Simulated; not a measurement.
## The complex V_Al-V_O in Al2O3 (R-3c) at charge −2

One charge state (−2) of a complex in Al2O3 (R-3c), run in a cell of 80 host atoms with 1 Al and 1 O taken out.

Method: plane-wave PAW DFT, PBEsol; relaxation and single points of a defect supercell at fixed charge in a uniform background.

### 1. The starting structure

The cell holds 78 atoms: 31 Al and 47 O. Its edges and angles: a = 10.278 Å, b = 10.278 Å, c = 10.278 Å, α = 55.3°, β = 55.3°, γ = 55.3°. It derives from Al2O3 (space group R-3c). Nearest the centre at fractional (0.526, 0.352, 0.449): O17 at 2.13 Å, O46 at 2.19 Å, Al51 at 2.24 Å, O19 at 2.24 Å, O25 at 2.24 Å, Al40 at 2.47 Å, Al52 at 2.69 Å, O15 at 2.75 Å. The cell carries charge −2.

Coordinates:

```xyz
78
Lattice="4.7733 2.7559 8.6752 -4.7733 2.7559 8.6752 0.0000 -5.5117 8.6752" Properties=species:S:1:pos:R:3 pbc="T T T"
Al    0.0000    0.0000    8.4317
Al    0.0000    0.0000    1.9253
Al    0.0000    0.0000    4.5811
O     0.9268   -1.3779    5.4220
O     1.6567    0.1137    7.5908
O    -1.6567   -0.1137    5.4220
O     0.7299    1.4916    5.4220
O    -0.7299   -1.4916    7.5908
O    -0.9268    1.3779    7.5908
Al    0.0000   -2.7559   12.7694
Al    0.0000   -2.7559   15.4252
Al    0.0000   -2.7559    6.2629
Al    0.0000   -2.7559    8.9188
O     0.9268   -4.1338    9.7597
O     1.6567   -2.6422   11.9285
O    -1.6567   -2.8696    9.7597
O     0.7299   -1.2642    9.7597
O    -0.7299   -4.2475   11.9285
O    -0.9268   -1.3779   11.9285
Al   -2.3867    1.3779   12.7694
Al   -2.3867    1.3779   15.4252
Al   -2.3867    1.3779    6.2629
Al   -2.3867    1.3779    8.9188
O    -1.4598    0.0000    9.7597
O    -0.7299    1.4916   11.9285
O    -4.0434    1.2642    9.7597
O    -1.6567    2.8696    9.7597
O    -3.1166   -0.1137   11.9285
O    -3.3135    2.7559   11.9285
Al   -2.3867   -1.3779   17.1070
Al   -2.3867   -1.3779   19.7628
Al   -2.3867   -1.3779   10.6005
Al   -2.3867   -1.3779   13.2564
O    -1.4598   -2.7559   14.0973
O    -0.7299   -1.2642   16.2661
O    -4.0434   -1.4916   14.0973
O    -1.6567    0.1137   14.0973
O    -3.1166   -2.8696   16.2661
O    -3.3135    0.0000   16.2661
Al    2.3867    1.3779   12.7694
Al    2.3867    1.3779   15.4252
Al    2.3867    1.3779    6.2629
Al    2.3867    1.3779    8.9188
O     3.3135    0.0000    9.7597
O     4.0434    1.4916   11.9285
O     0.7299    1.2642    9.7597
O     3.1166    2.8696    9.7597
O     1.4598    2.7559   11.9285
Al    2.3867   -1.3779   17.1070
Al    2.3867   -1.3779   19.7628
Al    2.3867   -1.3779   10.6005
Al    2.3867   -1.3779   13.2564
O     3.3135   -2.7559   14.0973
O     4.0434   -1.2642   16.2661
O     0.7299   -1.4916   14.0973
O     3.1166    0.1137   14.0973
O     1.6567   -2.8696   16.2661
O     1.4598    0.0000   16.2661
Al    0.0000    2.7559   17.1070
Al    0.0000    2.7559   19.7628
Al    0.0000    2.7559   10.6005
Al    0.0000    2.7559   13.2564
O     0.9268    1.3779   14.0973
O     1.6567    2.8696   16.2661
O    -1.6567    2.6422   14.0973
O     0.7299    4.2475   14.0973
O    -0.7299    1.2642   16.2661
O    -0.9268    4.1338   16.2661
Al    0.0000    0.0000   21.4446
Al    0.0000    0.0000   24.1004
Al    0.0000    0.0000   14.9382
Al    0.0000    0.0000   17.5940
O     0.9268   -1.3779   18.4349
O     1.6567    0.1137   20.6037
O    -1.6567   -0.1137   18.4349
O     0.7299    1.4916   18.4349
O    -0.7299   -1.4916   20.6037
O    -0.9268    1.3779   20.6037
```

Known beforehand: the electronic dielectric constant, (3.29, 3.29, 3.26), and the static one, (9.66, 9.66, 11.75), from a response run on this crystal (DFPT, PBEsol) at that run's own cell.

The cell's shortest repeat is 9.5 Å.

Spin is on, and the cell's moment is fixed at 1 μB.

### 2. Relaxation, PBEsol

Each atom starts 0.05 Å or so off its site in a random direction. Forces are taken at one point at (¼, ¼, ¼). The cell holds 2 electrons more than the neutral one, with a uniform background that keeps it neutral on the whole. The electron count is odd, so at least one spin is unpaired; this run locks the moment at 1 μB.

Contents of qm2_M1.relax/input.yaml:

```yaml
crystal:
  lattice:
    - [2.38665266, 1.37793456, 4.33762254]
    - [-2.38665266, 1.37793456, 4.33762254]
    - [0.0, -2.75586912, 4.33762254]
  atoms:
    - { symbol: Al, position: [0.6479532, 0.6479532, 0.6479532] }
    - { symbol: Al, position: [0.8520468, 0.8520468, 0.8520468] }
    - { symbol: Al, position: [0.1479532, 0.1479532, 0.1479532] }
    - { symbol: Al, position: [0.3520468, 0.3520468, 0.3520468] }
    - { symbol: O, position: [0.44416831, 0.05583169, 0.75] }
    - { symbol: O, position: [0.94416831, 0.25, 0.55583169] }
    - { symbol: O, position: [0.05583169, 0.75, 0.44416831] }
    - { symbol: O, position: [0.75, 0.44416831, 0.05583169] }
    - { symbol: O, position: [0.25, 0.55583169, 0.94416831] }
    - { symbol: O, position: [0.55583169, 0.94416831, 0.25] }
  supercell: [2, 2, 2]
  defects: [{ vacancy: 1 }, { vacancy: 48 }]
total_charge: -2
basis:
  ecutwfc: 420
  xc_grid: 2
hamiltonian:
  xc: pbesol
  pseudopotentials: { kind: paw, paw: { folder: soft_1 }, xc_functional: pbe }
kpoints:
  mp_grid: { grid: [1, 1, 1], shift: [0.25, 0.25, 0.25] }
magnetization:
  spin_polarized: true
  initial_magnetization: 1
  spin_locking: { lock_magnetization: hard }
scf:
  occupations: { method: fixed }
  max_iter: 80
output:
  forces: true
  charged_corrections:
    epsilon: [3.29, 3.29, 3.26]
    static_epsilon: [9.66, 9.66, 11.75]
    defect_position: [0.525512, 0.35197, 0.449054]
relax:
  f_tol: 0.02
  max_steps: 80
  random_displacement: { amplitude: 0.05, seed: 3600 }
checkpoint:
  write: "../qm2_M1.relax.run"
  compress: false
  write_wavefunctions: true
  write_every: 100000
```

On the command line:

```console
> dft run input.yaml --threads 4 --pin off --max-ram 7536MiB --backend cpu --events-out ev --progress --plain --runs-dir out
```

Numbers of over 12 decimals in the logs are rounded to 6 here.

What it wrote:

```text
[... repeated set-up lines and file paths are left out, and long positions are rounded to six places ...]
Engine: dft, aarch64-unknown-linux-gnu
Pseudopotentials: kind: paw
Pseudopotential: Al, paw, valence charge 3, recommended cutoff 420 eV (normal), soft_1/Al.paw
Pseudopotential: O, paw, valence charge 6, recommended cutoff 420 eV (normal), soft_1/O.paw
Functional definition: PBEsol
  exchange = pbesol_x
  correlation = pbesol_c
Crystal: 78 atoms, lattice volume = 684.717 Å³
Basis set: ecut = 420 eV, 13355 PW (Γ), exchange–correlation on 144×144×144 points (8 copies of the dense FFT grid, shifted against one another)
Bands: 267, of which v1, the nominal top of the filled ones, is band 189 counted from 1 (188 counted from 0)
Symmetry: 1 space group operations
k-points: 1
Non-local potential: Al, projectors of the file, l = 0: 2, l = 1: 2, l = 2: 1
Non-local potential: O, projectors of the file, l = 0: 2, l = 1: 2, l = 2: 1
PAW form: soft (Blöchl's): semilocal exchange-correlation on the pseudo side does not see the compensation charge
PAW frozen core: Al, regenerated for the run's functional, and the local potential with it (the file was generated under x = pbe(κ = 0.804, μ = 0.219515), c = pbe(β = 0.066725))
PAW frozen core: O, regenerated for the run's functional, and the local potential with it (the file was generated under x = pbe(κ = 0.804, μ = 0.219515), c = pbe(β = 0.066725))
PAW one-centre angular grid: Al, 110 points (default); XC on 64 Gauss nodes
PAW one-centre angular grid: O, 110 points (default); XC on 64 Gauss nodes
Initial density: superposition of atomic densities (chi_scale 0.1, normalization cell, long waves kept (reshape's long-wave potential 0.17 eV rms))
Starting moments: Σ|m| = 1 μB on 78 of 78 sites
Initial wavefunctions: pseudopotential atomic-orbital guess
Functional: x = pbesol(κ = 0.804, μ = 0.123457), c = pbesol(β = 0.046)
SCF iter   1: F=—  HF=-42733.621574 eV  |F-HF|=—  |Δ(HF+E_count)|=         —  Δρ=5.36e-2 (↑5.26e-2 ↓5.36e-2)  dr2=7.63e1  dr2_m=9.95e-2  M=1.000 μB ∫|m|=1.011 μB  β_m=0.30  ethr=3.10e-3  ⟨swp⟩=5.0  Hψ=1608  notcnv=0  defer=150
preconditioner: auto → Resta (q_TF=auto, 2.470 Å⁻¹)  ε∞=3.3  [insulator: Δε(μ)=2.702 eV  Ē_g=18.068 eV  n_scr=174 (ndim 8)  ℏωp=27.6 eV  f_vac=0.000  ε∞_Penn≈3.3]
spin=Collinear: Resta preconditioning applied to the charge; magnetization (m = ρ↑ − ρ↓) channel mixes plain (no charge-response kernel on spin).
SCF iter   2: F=—  HF=-42718.206318 eV  |F-HF|=—  |Δ(HF+E_count)|=    1.54e1  Δρ=2.71e-2 (↑2.65e-2 ↓2.71e-2)  dr2=1.98e1  dr2_m=5.43e-2  M=1.000 μB ∫|m|=1.014 μB  β_m=0.44  ethr=3.10e-3  ⟨swp⟩=2.0  Hψ=889  notcnv=0  defer=150
SCF iter   3: F=—  HF=-42713.309789 eV  |F-HF|=—  |Δ(HF+E_count)|=    4.90e0  Δρ=1.18e-2 (↑1.17e-2 ↓1.18e-2)  dr2=1.97e0  dr2_m=9.60e-3  M=1.000 μB ∫|m|=1.062 μB  β_m=0.69  ethr=3.10e-3  ⟨swp⟩=2.0  Hψ=773  notcnv=0  defer=152
SCF iter   4: F=—  HF=-42712.958890 eV  |F-HF|=—  |Δ(HF+E_count)|=   3.51e-1  Δρ=1.02e-3 (↑1.02e-3 ↓9.44e-4)  dr2=1.73e-2  dr2_m=1.25e-4  M=1.000 μB ∫|m|=1.043 μB  β_m=0.74  ethr=5.23e-4  ⟨swp⟩=4.0  Hψ=848  notcnv=0  defer=153
SCF iter   5: F=—  HF=-42712.964231 eV  |F-HF|=—  |Δ(HF+E_count)|=   5.34e-3  Δρ=4.85e-4 (↑4.85e-4 ↓4.71e-4)  dr2=4.55e-3  dr2_m=2.30e-5  M=1.000 μB ∫|m|=1.036 μB  β_m=0.73  ethr=4.59e-6  ⟨swp⟩=2.5  Hψ=764  notcnv=0  defer=153
SCF iter   6: F=—  HF=-42712.964996 eV  |F-HF|=—  |Δ(HF+E_count)|=   7.65e-4  Δρ=2.10e-4 (↑2.10e-4 ↓2.10e-4)  dr2=8.81e-4  dr2_m=4.43e-6  M=1.000 μB ∫|m|=1.033 μB  β_m=0.74  ethr=1.21e-6  ⟨swp⟩=2.0  Hψ=823  notcnv=0  defer=153
SCF iter   7: F=—  HF=-42712.965078 eV  |F-HF|=—  |Δ(HF+E_count)|=   8.16e-5  Δρ=5.92e-5 (↑5.77e-5 ↓5.92e-5)  dr2=7.80e-5  dr2_m=3.92e-7  M=1.000 μB ∫|m|=1.033 μB  β_m=0.78  ethr=2.34e-7  ⟨swp⟩=2.0  Hψ=679  notcnv=0  defer=153
SCF iter   8: F=—  HF=-42712.965098 eV  |F-HF|=—  |Δ(HF+E_count)|=   2.02e-5  Δρ=3.09e-5 (↑3.00e-5 ↓3.09e-5)  dr2=1.92e-5  dr2_m=2.01e-8  M=1.000 μB ∫|m|=1.032 μB  β_m=0.69  ethr=2.65e-9  ⟨swp⟩=5.0  Hψ=1586  notcnv=0
SCF iter   9: F=-42712.965096 eV  HF=-42712.965096 eV  |F-HF|=1.07e-7  |Δ(HF+E_count)|=   1.60e-6  Δρ=4.20e-6 (↑4.02e-6 ↓4.20e-6)  dr2=3.46e-7  dr2_m=2.29e-9  M=1.000 μB ∫|m|=1.032 μB  ethr=2.65e-9  ⟨swp⟩=4.0  Hψ=1238  notcnv=0
SCF 1 converged in 9 iterations: F = -42712.965096 eV  dr2 = 3.46e-7
  greatest PAW one-centre occupation: 0.861 electrons in one spin orbital (limit 2), on the O atom at site 55 (counted from 0), in its partial waves of l = 0
relax step   1: F+E_penalty+E_count = -42712.96509636 eV  Δ(F+E_penalty+E_count) = +0.000e0 eV  max|allowed force component| = 4.177e0 eV/Å  Δτ_max = 0.0000 Å  (9 SCF iters, dr2 threshold 1.00e-5 eV, accepted)
[... the SCF cycles and remarks between the steps are left out from here to the last step ...]
relax step   2: F+E_penalty+E_count = -42715.83888854 eV  Δ(F+E_penalty+E_count) = -2.874e0 eV  max|allowed force component| = 2.732e0 eV/Å  Δτ_max = 0.1472 Å  (6 SCF iters, dr2 threshold 1.00e-4 eV, accepted)
relax step   3: F+E_penalty+E_count = -42716.96742247 eV  Δ(F+E_penalty+E_count) = -1.129e0 eV  max|allowed force component| = 6.148e-1 eV/Å  Δτ_max = 0.1708 Å  (6 SCF iters, dr2 threshold 1.00e-4 eV, accepted)
relax step   4: F+E_penalty+E_count = -42717.11003850 eV  Δ(F+E_penalty+E_count) = -1.426e-1 eV  max|allowed force component| = 1.446e-1 eV/Å  Δτ_max = 0.0664 Å  (5 SCF iters, dr2 threshold 2.36e-5 eV, accepted)
relax step   5: F+E_penalty+E_count = -42717.11890540 eV  Δ(F+E_penalty+E_count) = -8.867e-3 eV  max|allowed force component| = 2.552e-2 eV/Å  Δτ_max = 0.0129 Å  (5 SCF iters, dr2 threshold 1.31e-6 eV, accepted)
SCF iter   1: F=—  HF=-42717.118678 eV  |F-HF|=—  |Δ(HF+E_count)|=         —  Δρ=8.12e-5 (↑7.95e-5 ↓8.12e-5)  dr2=1.55e-4  dr2_m=2.63e-7  M=1.000 μB ∫|m|=1.031 μB  β_m=0.30  ethr=6.64e-7  ⟨swp⟩=5.0  Hψ=1025  notcnv=0  defer=153
SCF iter   2: F=—  HF=-42717.118648 eV  |F-HF|=—  |Δ(HF+E_count)|=   2.96e-5  Δρ=5.76e-5 (↑5.64e-5 ↓5.76e-5)  dr2=7.81e-5  dr2_m=1.42e-7  M=1.000 μB ∫|m|=1.031 μB  β_m=0.65  ethr=4.10e-8  ⟨swp⟩=2.0  Hψ=556  notcnv=0  defer=148
SCF iter   3: F=—  HF=-42717.119091 eV  |F-HF|=—  |Δ(HF+E_count)|=   4.42e-4  Δρ=1.06e-5 (↑1.06e-5 ↓1.06e-5)  dr2=1.94e-6  dr2_m=1.88e-9  M=1.000 μB ∫|m|=1.031 μB  β_m=0.63  ethr=2.07e-8  ⟨swp⟩=2.0  Hψ=679  notcnv=0  defer=148
SCF iter   4: F=—  HF=-42717.119090 eV  |F-HF|=—  |Δ(HF+E_count)|=   3.23e-7  Δρ=3.97e-6 (↑3.97e-6 ↓3.97e-6)  dr2=2.55e-7  dr2_m=2.77e-10  M=1.000 μB ∫|m|=1.031 μB  β_m=0.78  ethr=5.16e-10  ⟨swp⟩=2.0  Hψ=710  notcnv=0  defer=148
SCF iter   5: F=-42717.119090 eV  HF=-42717.119090 eV  |F-HF|=9.39e-9  |Δ(HF+E_count)|=   3.36e-9  Δρ=9.60e-7 (↑9.59e-7 ↓9.60e-7)  dr2=1.64e-8  dr2_m=1.26e-11  M=1.000 μB ∫|m|=1.031 μB  ethr=2.65e-11  ⟨swp⟩=4.0  Hψ=1323  notcnv=0
SCF 6 converged in 5 iterations: F = -42717.119090 eV  dr2 = 1.64e-8
relax step   6: F+E_penalty+E_count = -42717.11909033 eV  Δ(F+E_penalty+E_count) = -1.849e-4 eV  max|allowed force component| = 5.287e-3 eV/Å  Δτ_max = 0.0056 Å  (5 SCF iters, accepted)
NSCF: frozen V_eff on 1 k-points
the band table was solved once a step of the walk had ended and its energy, with any forces and stress, was formed, with the checks that follow a solve (2834 applications of the Hamiltonian). They found nothing against the state; [...]
SCF converged after 5 iterations
Magnetization: 1.0000 μB (189.0000 up, 188.0000 down)
Absolute magnetization: 1.0347 μB (∫|ρ↑−ρ↓|, with the PAW one-centre terms)
Spin contamination: 0.0018 ħ² per cell (⟨S²⟩ above its minimum at these occupations)
Per-site moments (μB) at R_I (Å): [(0.000116642, 0.759680), (0.000320856, 0.763203), (0.000323883, 0.765679), [... 75 left out ...]
Free energy (F): -42717.119090 eV
Harris-Foulkes:  -42717.119090 eV  (|F-HF|=9.39e-9)
Internal energy: -42717.119090 eV  (E = F + TS)
E sigma→0 (E₀):  -42717.119090 eV
Fermi energy:    10.099321 (↑ 10.099321, ↓ 7.948721) eV
--- Per-component energies (eV) ---
  E_band       = 323.978528
  E_kinetic    = 8920.074117
  E_local      = -16138.272270  (includes V_loc(G=0)·N_el)
  E_nonlocal   = 2773.393947
  E_hartree    = 6131.834524
  E_xc         = -4585.635122
  E_vxc        = -5311.682818  (∫ρ·V_xc dr)
  E_paw        = -21569.039015  (= ΣΔE_a)
  E_vpaw       = -2183.237260  (= ΣTr[D̂ρ^β])
  E_aug_tail   = 0.037287  (compensation charges beyond the density's cutoff)
  E_ewald      = -18251.764401
  E_core_change = 2.251843  (= ΣΔE_core)
  E_smearing   = -0.000000  (= −TS)
  E_closure    = 0.000000  (closes the sum)
  E_deformation_potential = -36.101194  (in the stress; not in F)
  Σ components = -42717.119090   (vs F -42717.119090, Δ=0.00e0)
--- Forces (eV/Å), atoms counted from 1 ---
  atom   1  Al     0.00040239     0.00284247     0.00038616
  atom   2  Al     0.00067582     0.00073170    -0.00030148
  [... 12 atoms left out ...]
  atom  15  O      0.00098465     0.00164963     0.00001230
  [... 1 atom left out ...]
  atom  17  O     -0.00076591     0.00194338     0.00013719
  [... 1 atom left out ...]
  atom  19  O     -0.00120542    -0.00204673     0.00141890
  [... 4 atoms left out ...]
  atom  24  O     -0.00297275    -0.00528700    -0.00489304
  atom  25  O     -0.00064940     0.00055732    -0.00154503
  [... 14 atoms left out ...]
  atom  40  Al     0.00051819     0.00265163     0.00142064
  [... 5 atoms left out ...]
  atom  46  O      0.00273513    -0.00001425     0.00008554
  [... 1 atom left out ...]
  atom  48  O      0.00070897    -0.00064047    -0.00086713
  [... 2 atoms left out ...]
  atom  51  Al    -0.00109793    -0.00108233    -0.00216550
  atom  52  Al     0.00074260    -0.00113277     0.00344918
  [... 26 atoms left out ...]
  max |Σ_I F_I| component: 6.07e-6 eV/Å
--- Charged-cell corrections in eV (Makov–Payne, q = -2.000 e, ε = [9.660, 9.660, 11.750]) ---
  F (periodic)     = -42717.119090  (uncorrected; the corrections below are reported, never added to it)
  E_corr1          = +0.915199  (monopole, q²α_M/2ε̄L, of the cell on which ε is isotropic)
  F Makov-Payne    = -42716.203892  (F + E_corr1; no measured alignment; for a localised charge, not one spread in a band: unchecked)
  no potential alignment in this run, which stands beside a crystal: run the host's input off dft write-host-input, and read the two finished runs by dft place-levels (neither reads a slab, a wire or a sheet, whose cell leaves a vacuum)
--- Band table (eV) ---
  k-point 0 ↑: bands = ["-11.9723", "-11.4495", "-11.1089", "-11.0376", [... 259 left out ...] "20.0271", "20.1164", "20.1720", "20.2160"]
  k-point 0 ↓: bands = ["-11.9647", "-11.4405", "-11.1007", "-11.0308", [... 259 left out ...] "20.0558", "20.1335", "20.1854", "20.2352"]
--- Relaxed structure (6 steps of the walk, 6 accepted, 0 SCFs on fresh bases) ---
  F+E_penalty+E_count = -42717.11909033 eV   max|allowed force component| = 5.287e-3 eV/Å
  atoms:
    - { symbol: Al, position: [0.333313, 0.331685, 0.332415] }
    - { symbol: Al, position: [0.074265, 0.074999, 0.073257] }
    [... 12 atoms left out ...]
    - { symbol: O, position: [0.475095, 0.128322, 0.770863] }
    [... 1 atom left out ...]
    - { symbol: O, position: [0.372882, 0.207401, 0.534095] }
    [... 1 atom left out ...]
    - { symbol: O, position: [0.265207, 0.478044, 0.637795] }
    [... 4 atoms left out ...]
    - { symbol: O, position: [0.208665, 0.532582, 0.370102] }
    - { symbol: O, position: [0.478510, 0.638686, 0.264178] }
    [... 14 atoms left out ...]
    - { symbol: Al, position: [0.826810, 0.325747, 0.322310] }
    [... 5 atoms left out ...]
    - { symbol: O, position: [0.534851, 0.368076, 0.211647] }
    [... 1 atom left out ...]
    - { symbol: O, position: [0.780148, 0.470204, 0.125583] }
    [... 2 atoms left out ...]
    - { symbol: Al, position: [0.563847, 0.076190, 0.574486] }
    - { symbol: Al, position: [0.678967, 0.172779, 0.680112] }
    [... 26 atoms left out ...]
```

Run time: 2.7 min. Hardware: 4 threads of Arm Neoverse N1, shared host; peak memory 2.2 GiB; 10 min of CPU time.

The steps of the relaxation:

```csv
step,energy less that of the first step (eV),largest force component (eV/Å)
1,0.0000,4.1769
2,-2.8738,2.7316
3,-4.0023,0.6148
4,-4.1449,0.1446
5,-4.1538,0.0255
6,-4.1540,0.0053
```

The atoms that moved most (Å, from the sites as typed, ahead of the random displacement, the mean shift of all atoms taken out):

```csv
atom,dx,dy,dz,length
Al1,0.006,0.001,0.220,0.220
Al61,-0.002,-0.174,0.024,0.175
Al32,0.148,0.084,0.027,0.172
O24,-0.088,0.003,-0.120,0.149
O25,-0.037,0.132,0.054,0.147
O19,-0.091,-0.089,0.051,0.137
O17,0.058,-0.080,-0.093,0.136
O46,0.064,0.058,-0.092,0.126
```

The largest force component ends at 0.0053 eV/Å, within the tolerance of 0.02 eV/Å. The energy fell by 4.15 eV, counted from the randomly displaced start.

The atoms nearest to the centre after the run:

| atom | distance (Å) |
| --- | --- |
| Al51 | 2.237 |
| O17 | 2.247 |
| O46 | 2.298 |
| O25 | 2.363 |
| O19 | 2.369 |
| Al40 | 2.494 |
| O15 | 2.693 |
| Al52 | 2.739 |

[end of part 1 of 2]

[Logs are printed without paths, hosts, clocks, repeated set-up lines and the standing remarks that a program may print on its own settings, such as how far it seeks lower states.]

[Hosts, paths, dates, database ids (printed as entryN), source tags and the programs' standing remarks are cut or masked in the printed files.]

[A defect's name tells the site on which it was built; relaxed atoms can leave that site.]

[For some hosts the program warned that the k-mesh of the response run may be too coarse for force constants and the static dielectric constant; such warnings are not shown here.]
